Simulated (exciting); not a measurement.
# Electron–core-hole interaction in the F K spectrum of RbMgF3, part 2 of 2

How far do the exchange and direct terms reshape the F K edge of RbMgF3?

exciting sodium; X-ray absorption, core-level Bethe-Salpeter equation, exchange and statically screened direct term, Tamm-Dancoff, all-electron LAPW+lo LDA.

So far. Step 5 (Independent particles): Maxima (height): 4.1 eV (0.34), 5.8 eV (0.59), 7.2 eV (0.42), 8.6 eV (0.42) and 16.5 eV (0.23). Against the singlet run the r.m.s. difference is 94 %. Moving the earlier curve by +5.3 eV leaves 43 %. The highest maximum lies at 5.8 eV (0.59), against 0.1 eV (1.00). Step 6 (Exchange alone): Maxima (height): 4.1 eV (0.33), 5.8 eV (0.58), 7.2 eV (0.42), 8.7 eV (0.42) and 16.5 eV (0.24). Against the independent-particle run the r.m.s. difference is 2 %.

**7. Another input**

In this try the input is made faulty on purpose, to show what that does.

input.xml

```
<input>
  <title>RbMgF3</title>
  <structure speciespath="." autormt="false" epslat="1.0e-5">
    <crystal>
      <basevect>7.6664941643 0.0000000000 0.0000000000</basevect>
      <basevect>0.0000000000 7.6664941643 0.0000000000</basevect>
      <basevect>0.0000000000 0.0000000000 7.6664941643</basevect>
    </crystal>
    <species speciesfile="Rb.xml" rmt="2.371">
      <atom coord="0.0000000000 0.0000000000 0.0000000000"/>
    </species>
    <species speciesfile="Mg.xml" rmt="2.156">
      <atom coord="0.5000000000 0.5000000000 0.5000000000"/>
    </species>
    <species speciesfile="F.xml" rmt="1.563">
      <atom coord="0.5000000000 0.5000000000 0.0000000000"/>
      <atom coord="0.5000000000 0.0000000000 0.5000000000"/>
      <atom coord="0.0000000000 0.5000000000 0.5000000000"/>
    </species>
  </structure>
  <groundstate do="skip" xctype="LDA_PW" ngridk="4 4 4" rgkmax="7" gmaxvr="14" nempty="8" swidth="0.001" maxscl="100" epsengy="1e-5"/>
  <xs xstype="BSE" ngridk="4 4 4" ngridq="4 4 4" vkloff="0.097 0.273 0.493" rgkmax="7" nempty="34" gqmax="3" lmaxapwwf="5" lmaxemat="2" broad="0.01654" tevout="true">
    <energywindow intv="23.580 25.197" points="439"/>
    <screening screentype="full" nempty="3"/>
    <BSE xas="true" xasspecies="3" xasatom="1" xasedge="K" bsetype="singlet" nstlxas="1 30"/>
    <qpointset>
      <qpoint>0 0 0</qpoint>
    </qpointset>
    <plan>
      <doonly task="scrgeneigvec"/>
      <doonly task="scrwritepmat"/>
      <doonly task="screen"/>
      <doonly task="scrcoulint"/>
    </plan>
  </xs>
</input>
```

input.xml for the last start (plan only)

```
  <plan>
    <doonly task="bse"/>
  </plan>
```

The run is started by

```sh
$ OMP_NUM_THREADS=1 mpirun -n 2 exciting
$ OMP_NUM_THREADS=2 exciting
```

Numbers of over 12 decimals in the logs are rounded to 6 here.

The program printed:

```text
| EXCITING SODIUM started for task scrgeneigvec ( 401)                         =
One-shot GS runs for BSE calculations
One-shot GS runs for k+qmt/2 grids
Info(xsgeneigvec): Generating eigenvectors for Q-point      1
Using screening GS parameters.
Info(xsgeneigvec): Generation of eigenvectors finished
| EXCITING SODIUM started for task scrwritepmat ( 420)                         =
Info(writepmatxs): Momentum matrix elements finished
Info(scrwritepmat): Momentum matrix elements for screening finished
| EXCITING SODIUM started for task screen ( 430)                               =
[...]
Info(setup_bse_block): Setting up RR part of hamiltonian
Info(setup_bse_block): Singlet spin state
Info(bse): Diagonalizing RR Hamiltonian (TDA)
Info(bse): Invoking Lapack routine ZHEEVR
      3840 eigen solutions found in the interval:
         i1=       1 i2=    3840
Info(bse): Writing excition energies and oscillator strengths to text file.
Info(makespectrum_dist): Making spectrum using formula for coupling with time reversed AR basis.
Info(makespectrum_dist): Using formalism for vanishing momentum transfer.
Info(writederived): Writing quantities derived from the macroscopic dielectric function.
Info(bselauncher): Spectrum finished for iqmt=  1
Info(bselauncher): All done for BSE type singlet
```

Run time: 30 min. Hardware: 2 MPI ranks of Intel Xeon at 2.50GHz (Skylake/Cascade Lake), shared host.

Wall time by task: scrgeneigvec 42 s, scrwritepmat 11 s, screen 2.1 min, scrcoulint 25 min, bse 2 min.

The input has a fault: far too few empty states in the screening. The spectrum differs from the singlet run by 112 % r.m.s. Moving the earlier curve by -2.0 eV leaves 41 %. The highest maximum lies at -1.4 eV (1.75), against 0.1 eV (1.00). The first bright state moves from -0.62 to -2.00 eV. Too few states underscreen, so the attraction is too strong.

| E (eV) | first run | this run |
| --- | --- | --- |
| -5.0 | 0.02 | 0.05 |
| -4.0 | 0.03 | 0.09 |
| -3.0 | 0.04 | 0.26 |
| -2.0 | 0.09 | 1.38 |
| -1.0 | 0.30 | 1.09 |
| 0.0 | 0.99 | 0.45 |
| 1.0 | 0.93 | 0.25 |
| 2.0 | 0.46 | 0.26 |
| 3.0 | 0.42 | 0.25 |
| 4.0 | 0.33 | 0.19 |
| 5.0 | 0.27 | 0.11 |
| 6.0 | 0.18 | 0.13 |
| 7.0 | 0.19 | 0.10 |
| 8.0 | 0.13 | 0.08 |
| 9.0 | 0.10 | 0.06 |
| 10.0 | 0.08 | 0.06 |
| 11.0 | 0.08 | 0.07 |
| 12.0 | 0.10 | 0.13 |
| 13.0 | 0.16 | 0.15 |
| 14.0 | 0.17 | 0.12 |
| 15.0 | 0.14 | 0.09 |
| 16.0 | 0.11 | 0.09 |
| 17.0 | 0.10 | 0.09 |
| 18.0 | 0.11 | 0.10 |
| 19.0 | 0.16 | 0.11 |
| 20.0 | 0.12 | 0.06 |
| 21.0 | 0.08 | 0.05 |

**8. Coarser mesh**

Changed against the first singlet run: k mesh from 4×4×4 to 2×2×2.

input.xml: that of step 7 with these lines changed.

```diff
@@ -21,5 +21,5 @@
   <groundstate do="skip" xctype="LDA_PW" ngridk="4 4 4" rgkmax="7" gmaxvr="14" nempty="8" swidth="0.001" maxscl="100" epsengy="1e-5"/>
-  <xs xstype="BSE" ngridk="4 4 4" ngridq="4 4 4" vkloff="0.097 0.273 0.493" rgkmax="7" nempty="34" gqmax="3" lmaxapwwf="5" lmaxemat="2" broad="0.01654" tevout="true">
+  <xs xstype="BSE" ngridk="2 2 2" ngridq="2 2 2" vkloff="0.097 0.273 0.493" rgkmax="7" nempty="34" gqmax="3" lmaxapwwf="5" lmaxemat="2" broad="0.01654" tevout="true">
     <energywindow intv="23.580 25.197" points="439"/>
-    <screening screentype="full" nempty="3"/>
+    <screening screentype="full" nempty="55"/>
     <BSE xas="true" xasspecies="3" xasatom="1" xasedge="K" bsetype="singlet" nstlxas="1 30"/>
@@ -29,2 +29,4 @@
     <plan>
+      <doonly task="xsgeneigvec"/>
+      <doonly task="writepmatxs"/>
       <doonly task="scrgeneigvec"/>
@@ -33,2 +35,3 @@
       <doonly task="scrcoulint"/>
+      <doonly task="exccoulint"/>
     </plan>
```

input.xml for the last start (plan only)

```
  <plan>
    <doonly task="bse"/>
  </plan>
```

The program printed:

```text
| EXCITING SODIUM started for task xsgeneigvec ( 301)                          =
One-shot GS runs for BSE calculations
One-shot GS runs for k+qmt/2 grids
Info(xsgeneigvec): Generating eigenvectors for Q-point      1
Info(xsgeneigvec): Generation of eigenvectors finished
| EXCITING SODIUM started for task writepmatxs ( 320)                          =
Info(writepmatxs): Momentum matrix elements finished
| EXCITING SODIUM started for task scrgeneigvec ( 401)                         =
One-shot GS runs for BSE calculations
One-shot GS runs for k+qmt/2 grids
[...]
Info(setup_bse_block): Setting up RR part of hamiltonian
Info(setup_bse_block): Singlet spin state
Info(bse): Diagonalizing RR Hamiltonian (TDA)
Info(bse): Invoking Lapack routine ZHEEVR
       480 eigen solutions found in the interval:
         i1=       1 i2=     480
Info(bse): Writing excition energies and oscillator strengths to text file.
Info(makespectrum_dist): Making spectrum using formula for coupling with time reversed AR basis.
Info(makespectrum_dist): Using formalism for vanishing momentum transfer.
Info(writederived): Writing quantities derived from the macroscopic dielectric function.
Info(bselauncher): Spectrum finished for iqmt=  1
Info(bselauncher): All done for BSE type singlet
```

The job ended after 4.3 min (2 MPI ranks).

These settings are cheaper. Against the singlet run the r.m.s. difference is 17 %. The highest maximum lies at 0.6 eV (1.10), against 0.1 eV (1.00). The first bright state moves from -0.62 to -0.78 eV. The lowest bare transition of this run lies at 1.34 eV, against 0.38. A coarse mesh samples few band energies, and it inflates the long-range part of the attraction.

| E (eV) | first run | this run |
| --- | --- | --- |
| -4.0 | 0.03 | 0.03 |
| -3.0 | 0.04 | 0.04 |
| -2.0 | 0.09 | 0.10 |
| -1.0 | 0.30 | 0.40 |
| 0.0 | 0.99 | 0.73 |
| 1.0 | 0.93 | 0.87 |
| 2.0 | 0.46 | 0.42 |
| 3.0 | 0.42 | 0.51 |
| 4.0 | 0.33 | 0.46 |
| 5.0 | 0.27 | 0.25 |
| 6.0 | 0.18 | 0.18 |
| 7.0 | 0.19 | 0.18 |
| 8.0 | 0.13 | 0.15 |
| 9.0 | 0.10 | 0.12 |
| 10.0 | 0.08 | 0.07 |
| 11.0 | 0.08 | 0.06 |
| 12.0 | 0.10 | 0.13 |
| 13.0 | 0.16 | 0.13 |
| 14.0 | 0.17 | 0.18 |
| 15.0 | 0.14 | 0.12 |
| 16.0 | 0.11 | 0.10 |
| 17.0 | 0.10 | 0.12 |
| 18.0 | 0.11 | 0.17 |
| 19.0 | 0.16 | 0.18 |
| 20.0 | 0.12 | 0.14 |
| 21.0 | 0.08 | 0.07 |

**9. The levels of theory side by side**

| level | curve passes 0.15 (eV) | highest maximum (eV) | its height |
| --- | --- | --- | --- |
| IP | 2.4 | 5.8 | 0.59 |
| RPA | 2.5 | 5.8 | 0.58 |
| singlet | -1.4 | 0.1 | 1.00 |

| E (eV) | IP | RPA | singlet |
| --- | --- | --- | --- |
| -4.0 | 0.01 | 0.01 | 0.03 |
| -3.0 | 0.01 | 0.01 | 0.04 |
| -2.0 | 0.01 | 0.01 | 0.09 |
| -1.0 | 0.01 | 0.01 | 0.30 |
| 0.0 | 0.02 | 0.02 | 0.99 |
| 1.0 | 0.05 | 0.05 | 0.93 |
| 2.0 | 0.10 | 0.10 | 0.46 |
| 3.0 | 0.25 | 0.24 | 0.42 |
| 4.0 | 0.34 | 0.33 | 0.33 |
| 5.0 | 0.40 | 0.39 | 0.27 |
| 6.0 | 0.57 | 0.57 | 0.18 |
| 7.0 | 0.42 | 0.41 | 0.19 |
| 8.0 | 0.39 | 0.39 | 0.13 |
| 9.0 | 0.41 | 0.41 | 0.10 |
| 10.0 | 0.37 | 0.37 | 0.08 |
| 11.0 | 0.20 | 0.20 | 0.08 |
| 12.0 | 0.17 | 0.17 | 0.10 |
| 13.0 | 0.14 | 0.14 | 0.16 |
| 14.0 | 0.12 | 0.12 | 0.17 |
| 15.0 | 0.16 | 0.16 | 0.14 |
| 16.0 | 0.23 | 0.23 | 0.11 |
| 17.0 | 0.21 | 0.21 | 0.10 |
| 18.0 | 0.16 | 0.16 | 0.11 |
| 19.0 | 0.14 | 0.15 | 0.16 |
| 20.0 | 0.14 | 0.14 | 0.12 |
| 21.0 | 0.22 | 0.22 | 0.08 |

**10. Results**

```yaml
absorber_and_edge: F K, atom 3
surroundings: 2 Mg at 2.03 Å (linear, site symmetry 4/mmm)
first_bright_state: -0.62 eV from the Kohn–Sham onset, on this mesh
highest_maximum: 0.1 eV
cost_of_the_bse_run: 61 min on 2 MPI ranks of Intel Xeon at 2.50GHz (Skylake/Cascade Lake), shared host; the last task ran on as many threads
```

What this shows: Is a core exciton bound? Yes on this mesh: the first bright state (over 5 % of the brightest) lies at -0.62 eV from the Kohn–Sham onset and at -1.01 eV from the lowest bare transition of its own mesh; weaker or dark states reach down to -1.73 eV. Exchange alone changes the independent-particle spectrum by 1.6 % r.m.s. A mesh of 64 points doesn't converge binding energies, and fine structure above the first lines is partly noise of the mesh. Exchange and the short-range direct term aren't converged in the kernel cutoff. The zero comes from the unshifted 4×4×4 ground-state mesh; it is exact only where the band minimum lies on that mesh. The Kohn–Sham onset, 654 eV, is no photon energy: the scale needs a rigid shift. Bands and screening come from semilocal DFT, whose small gap overscreens. Vibrations and energy-dependent lifetimes are left out. The structure is a Materials Project entry, computed there, and may be a hypothetical form.

[Banner, clock and machine lines of the logs are left out without a mark of their own.]

[Logs are printed without paths, hosts, clocks, repeated set-up lines and the standing remarks that a program may print on its own settings, such as how far it seeks lower states.]

[Hosts, paths, dates, database ids (printed as entryN), source tags and the programs' standing remarks are cut or masked in the printed files.]
